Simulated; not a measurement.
# Charge state 0 of Sb_C in SiC (P6_3mc), part 2 of 2

One charge state (0) of a substitutional impurity in SiC (P6_3mc), run in a cell of 108 host atoms with 1 C taken out and 1 Sb put in.

Plane-wave PAW DFT, r2SCAN; relaxation and single points of a defect supercell.

So far: Starting point; Relaxation, r2SCAN.

## (2) Relaxation, r2SCAN (continued)

Level of this step: plane-wave PAW DFT, r2SCAN; relaxation of all atoms of a defect supercell; PAW set soft_1.

Step by step:

```csv
step,energy less that of the first step (eV),largest force component (eV/Å)
1,0.0000,22.8492
2,-12.0517,7.8459
3,-17.2944,1.8479
4,-17.8403,0.8011
5,-17.9067,0.2226
6,-17.9168,0.0945
7,-17.9167,0.1318
8,-17.9168,0.0945
9,-17.9167,0.1318
10,-17.9201,0.0113
```

Relaxation steps 7, 9 were tried and not accepted.

The atoms that moved most (Å, from the sites as typed, ahead of the random displacement, the mean shift of all atoms taken out):

```csv
atom,dx,dy,dz,length
Si51,0.006,-0.003,0.478,0.478
Si101,0.002,0.390,-0.149,0.418
Si53,-0.335,-0.195,-0.150,0.416
Si89,0.294,-0.171,-0.143,0.369
C93,0.060,0.027,0.093,0.114
C45,0.006,-0.065,0.093,0.114
C57,-0.047,0.026,0.094,0.109
C104,-0.010,0.059,-0.087,0.106
```

The largest force component ends at 0.0113 eV/Å, within the tolerance of 0.02 eV/Å. The energy fell by 17.92 eV, counted from the randomly displaced start.

Neighbours of Sb59 at the end:

```csv
atom,distance (Å)
Si89,2.300
Si53,2.307
Si101,2.307
Si51,2.316
C71,3.114
C23,3.115
C57,3.130
C107,3.139
C11,3.140
C95,3.154
C47,3.156
C93,3.161
C45,3.162
```

## (3) Single point

Defect states can disperse in a cell of this size, so the energy is taken again at a 2×2×2 shifted mesh, on the relaxed structure. This run also reports how far each state near the gap is spread, and the spin density at the nuclei.

The sampling is now a 2×2×2 shifted mesh.

The input, q0_M1.point/input.yaml:

```yaml
crystal:
  checkpoint: "../q0_M1.relax.run"
  host: checkpoint
basis:
  ecutwfc: 500
  xc_grid: 2
hamiltonian:
  xc: r2scan
  pseudopotentials: { kind: paw, paw: { folder: soft_1 } }
kpoints:
  mp_grid: { grid: [2, 2, 2], shift: [0.5, 0.5, 0.5] }
magnetization:
  spin_polarized: true
  initial_magnetization: 1
  spin_locking: { lock_magnetization: hard }
scf:
  occupations: { method: fermi_dirac, width: 0.01 }
  max_iter: 80
output:
  forces: true
  eigenvalues: true
  charged_corrections:
    epsilon: [7.09, 7.09, 7.35]
    static_epsilon: [10.43, 10.43, 10.95]
    defect_position: [0.555556, 0.444444, 0.541528]
  eigenstates: { localisation: true }
  populations: true
  efg: {}
checkpoint:
  read: "../q0_M1.relax.run"
  write: "../q0_M1.point.run"
  compress: false
  write_wavefunctions: false
  write_every: 100000
```

The run is started by

```
$ dft run input.yaml --threads 4 --pin off --max-ram 15073MiB --backend cpu --events-out ev --progress --plain --runs-dir out
```

Numbers of over 12 decimals in the logs are rounded to 6 here.

Output:

```text
[...]
crystal.checkpoint: the structure is that of <dir>, a `relax` run, at its step 10: its result, under r2scan at a charge of 0 e; 108 atoms read, 0 with a starting moment; crystal.structure_sha256 for this input is
Sb: output.efg is read without spin–orbit coupling, which moves field gradients at and beside such atoms by some per cent and up to a factor of two; PAW files take it under magnetization.noncollinear and magnetization.spin_orbit
[...]
Crystal: 108 atoms, lattice volume = 1116.095 Å³
Basis set: ecut = 500 eV, 28399 PW (Γ), exchange–correlation on 144×144×240 points (8 copies of the dense FFT grid, shifted against one another)
Bands: 330, of which v1, the nominal top of the filled ones, is band 222 counted from 1 (221 counted from 0)
Symmetry: 1 space group operations
[...]
k-points: 4 of 8 (time reversal used)
[...]
Stability of the state it starts from, as read at its close in the collinear treatment: not read, because the mixer in use, unlike msr1, does not test its closes by its own steps (another_mixer); its run was given moments
Starting moments: Σ|m| = 1 μB on 108 of 108 sites; this step starts from the density that it was given
[...]
SCF iter  11: F=-54370.739810 eV  HF=-54370.739810 eV  |F-HF|=1.64e-9  |Δ(HF+E_count)|=  2.40e-10  Δρ=5.78e-7 (↑5.78e-7 ↓5.41e-7)  dr2=1.19e-8  dr2_τ=3.74e-11  dr2_m=1.82e-10  M=1.000 μB ∫|m|=1.117 μB  ethr=6.06e-12  ⟨swp⟩=3.2  Hψ=5754  notcnv=0
SCF 1 converged in 11 iterations: F = -54370.739810 eV  dr2 = 1.19e-8
[...]
this state was not tested for a lower state beside it, because the mixer in use, unlike msr1, does not test its closes by its own steps (another_mixer; see scf.mixing.algorithm and scf.lower_state_search)
SCF converged after 11 iterations
Magnetization: 1.0000 μB (222.0000 up, 221.0000 down)
Absolute magnetization: 1.1190 μB (∫|ρ↑−ρ↓|, with the PAW one-centre terms)
[...]
Per-site moments (μB) at R_I (Å): [(0.00160867, 0.776151), (0.0012665, 0.769552), (0.00443838, 0.774687), [... 105 left out ...]
Free energy (F): -54370.739810 eV
[...]
Internal energy: -54370.739803 eV  (E = F + TS)
E sigma→0 (E₀):  -54370.739807 eV
Entropy (-TS):   -0.000007 eV (-0.000 meV/atom)
Fermi energy:    12.153010 (↑ 12.181960, ↓ 11.208523) eV
[...]
--- Forces (eV/Å), atoms counted from 1 ---
  atom   1  Si    -0.01198727     0.00377239     0.01182661
  atom   2  Si    -0.01376241     0.00443706     0.04255513
  [... 8 atoms left out ...]
  atom  11  C     -0.14495233    -0.05216842    -0.10743478
  [... 11 atoms left out ...]
  atom  23  C     -0.05986084     0.05813276    -0.05452068
  [... 23 atoms left out ...]
  atom  47  C     -0.00950370     0.06016269    -0.00982378
  [... 3 atoms left out ...]
  atom  51  Si     0.02017650    -0.01320837    -0.03348732
  [... 1 atom left out ...]
  atom  53  Si     0.16390145     0.14914557     0.06719383
  [... 5 atoms left out ...]
  atom  59  Sb     0.01356408    -0.01265178     0.01304363
  [... 29 atoms left out ...]
  atom  89  Si     0.14735295    -0.07375584     0.03736265
  [... 5 atoms left out ...]
  atom  95  C     -0.05442086     0.00165447    -0.00894104
  [... 5 atoms left out ...]
  atom 101  Si    -0.05653774    -0.21706255     0.06331260
  [... 5 atoms left out ...]
  atom 107  C     -0.03437924     0.14695682    -0.11215610
  [... 1 atom left out ...]
  max |Σ_I F_I| component: 3.94e-2 eV/Å
--- PAW observables at the nuclei: V_zz in 10²¹ V/m², potentials from the cell's mean, atoms counted from 1 ---
  [... 20 lines on atoms farther from the defect left out ...]
  atom  11  C  V_zz =    -1.205269   η = 0.8340   by run symmetry: allowed
            electrostatic potential = -418.908326 V   contact ρ = 865.652338 e/Å³   contact ρ_s (e/Å³): all electrons +0.159530, valence +0.148173
  [... 22 lines on atoms farther from the defect left out ...]
  atom  23  C  V_zz =    -1.139331   η = 0.7452   by run symmetry: allowed
[...]
atom  47  C  V_zz =    -1.068942   η = 0.7336   by run symmetry: allowed
[...]
atom  51  Si V_zz =    +1.900025   η = 0.0204   by run symmetry: allowed
[...]
atom  53  Si V_zz =    +1.283713   η = 0.1703   by run symmetry: allowed
[...]
atom  59  Sb V_zz =    -0.788539   η = 0.7780   by run symmetry: allowed
[...]
atom  89  Si V_zz =    +0.993294   η = 0.0408   by run symmetry: allowed
[...]
atom  95  C  V_zz =    -1.069871   η = 0.7180   by run symmetry: allowed
[...]
atom 101  Si V_zz =    +1.286453   η = 0.1819   by run symmetry: allowed
[...]
atom 107  C  V_zz =    -1.207035   η = 0.8364   by run symmetry: allowed
[...]
--- Band table (eV; the first three rows and the last of 8) ---
[...]
[... further k-points left out ...]
--- Löwdin populations: 108 sites ---
  site symbol       q [e]    m [muB]
     0     Si      2.9339     0.0082
     1     Si      2.9315     0.0032
  [... 8 atoms left out ...]
    10      C      4.9775     0.0064
  [... 11 atoms left out ...]
    22      C      4.9775     0.0074
  [... 23 atoms left out ...]
    46      C      4.9779     0.0074
  [... 3 atoms left out ...]
    50     Si      3.1925     0.0785
  [... 1 atom left out ...]
    52     Si      3.2021     0.0500
  [... 5 atoms left out ...]
    58     Sb     14.6649     0.0185
  [... 29 atoms left out ...]
    88     Si      3.2047     0.0398
  [... 5 atoms left out ...]
    94      C      4.9778     0.0073
  [... 5 atoms left out ...]
   100     Si      3.2023     0.0507
  [... 5 atoms left out ...]
   106      C      4.9775     0.0064
  [... 1 atom left out ...]
  spilling = 0.010387 (of n_electrons = 443.000000)
```

Run time: 8.2 min. Hardware: 4 threads of Arm Neoverse V1, shared host; peak memory 9.2 GiB; 32 min of CPU time.

The column dr2 measures how far the density is from self-consistency, as an energy; F and HF (Harris–Foulkes) agree once it is small.

Under r2SCAN at a 2×2×2 shifted mesh the largest force component on this structure is 0.25 eV/Å, so it isn't at rest in these settings.

States next to the filling edge at the first k-point, on the run's own zero (eigenstates.tsv). The participation number counts the atoms that a state is spread over, of 108; bands count from 0.

```csv
spin,band,energy (eV),occupation,participation,largest share on,share
down,215,9.050,1.00,69.3,C12,0.03
down,216,9.168,1.00,64.1,C43,0.04
down,217,9.259,1.00,72.2,C31,0.03
down,218,9.420,1.00,32.6,Sb59,0.12
down,219,9.702,1.00,19.7,Sb59,0.16
down,220,9.865,1.00,14.3,Sb59,0.19
down,221,12.311,0.00,70.8,Si51,0.04
down,222,12.504,0.00,85.5,Si88,0.02
down,223,12.671,0.00,78.0,Si76,0.02
down,224,12.847,0.00,86.1,Si75,0.02
down,225,13.030,0.00,101.8,Si101,0.02
up,216,9.159,1.00,64.1,C43,0.04
up,217,9.249,1.00,72.1,C31,0.03
up,218,9.405,1.00,34.5,Sb59,0.11
up,219,9.687,1.00,20.3,Sb59,0.16
up,220,9.847,1.00,14.6,Sb59,0.18
up,221,12.086,1.00,55.3,Si51,0.06
up,222,12.484,0.00,92.0,Si88,0.02
up,223,12.629,0.00,69.2,Si76,0.03
up,224,12.797,0.00,92.6,Si75,0.02
up,225,12.976,0.00,95.8,Si101,0.02
up,226,13.337,0.00,40.6,Si51,0.09
```

Under r2SCAN at the first k-point of a 2×2×2 shifted mesh, the highest filled state is spin up, spread over 55 of 108 atoms, and the lowest empty one, 0.23 eV above it, is spin down, spread over 71 of 108 atoms.

Löwdin populations of the atoms near the centre, and their excess over far atoms of the same element, which can also hold differences between inequivalent host sites (the log counts sites from 0):

```csv
atom,distance from the centre (Å),electrons,excess
Sb59,0.06,14.665,-
Si89,2.25,3.205,0.265
Si53,2.30,3.202,0.262
Si101,2.31,3.202,0.262
Si51,2.36,3.193,0.253
C95,3.12,4.978,-0.004
C47,3.13,4.978,-0.004
C11,3.14,4.978,-0.005
```

The atoms' spheres hold 0.23 of the 1 μB, none over 0.02 μB.

Isotropic hyperfine couplings from the contact spin densities (Fermi contact term with core polarisation, no dipolar part), the largest:

```csv
atom,isotope,distance from the centre (Å),contact spin density (e/Å³),A (MHz)
Sb59,121Sb,0.06,4.49,715.9
Si51,29Si,2.36,0.305,-40.2
C105,13C,4.35,0.212,35.3
C9,13C,4.35,0.211,35.1
C71,13C,3.14,0.189,31.5
C23,13C,3.14,0.186,31.0
C81,13C,4.36,0.182,30.2
Si50,29Si,3.16,0.223,-29.4
C107,13C,3.14,0.160,26.6
C11,13C,3.14,0.160,26.6
```

From the caveats of place-levels on the r2SCAN run of this state at a 2×2×2 shifted mesh, each cut to its opening words:

- charge 0 (1 μB): its sublattices stand up to 0.0453 Å off the host's, which by the two runs' forces adds about +0.02 eV to its energy against the host's, and moves the band [...]
- charge 0 (1 μB): flagged: stability check not made

## (4) What came out

```json
{
 "charge": "0",
 "total moment": "1.00 μB, locked in the input",
 "energy gained in the first finished relaxation of this state as set up": "17.92 eV, from the randomly displaced start",
 "largest displacement from the ideal sites": "0.48 Å",
 "neighbours of Sb59": "Si 2.30, Si 2.31, Si 2.31, Si 2.32, C 3.11, C 3.12, C 3.13, C 3.14, C 3.14, C 3.15, C 3.16, C 3.16, C 3.16 Å",
 "move of Sb59 off its site": "0.06 Å",
 "highest filled state at the first k-point": "spin up, spread over 55 of 108 atoms",
 "lowest empty state at the first k-point": "0.23 eV above it, spin down, spread over 71 of 108 atoms"
}
```

What this shows: At charge 0 the cell relaxes by 17.92 eV from its start (a figure that depends in part on that start) in its first finished relaxation; after the last one (r2SCAN) atoms stand up to 0.48 Å from the ideal sites; at the first k-point the highest filled state is spread over 55 of 108 atoms and the lowest empty one lies 0.23 eV above it. place-levels (r2SCAN) holds charge 0 at 1 μB, and puts (+1/0) at 2.31 eV and (0/−1) at 2.49 eV (with band filling) above the valence top, with a gap of 2.37 eV. The energy fell by 17.920 eV from the randomly displaced start; against the sites as typed, Si51 ends farthest off, by 0.48 Å, once the mean shift is taken out. Under r2SCAN the spin or a carrier reads as spread out; as far as it is, those hyperfine couplings shrink as the cell grows and aren't those of a centre alone. What this leaves open: r2SCAN makes the gap too small and tends to spread out bound carriers; spin–orbit coupling, which can matter with heavy atoms, is left out; force components of up to 0.25 eV/Å remain in a run at the final settings.

[Logs are printed without paths, hosts, clocks, repeated set-up lines and the standing remarks that a program may print on its own settings, such as how far it seeks lower states.]

[Hosts, paths, dates, database ids (printed as entryN), source tags and the programs' standing remarks are cut or masked in the printed files.]

[A defect's name tells the site on which it was built; relaxed atoms can leave that site.]

[For some hosts the program warned that the k-mesh of the response run may be too coarse for force constants and the static dielectric constant; such warnings are not shown here.]
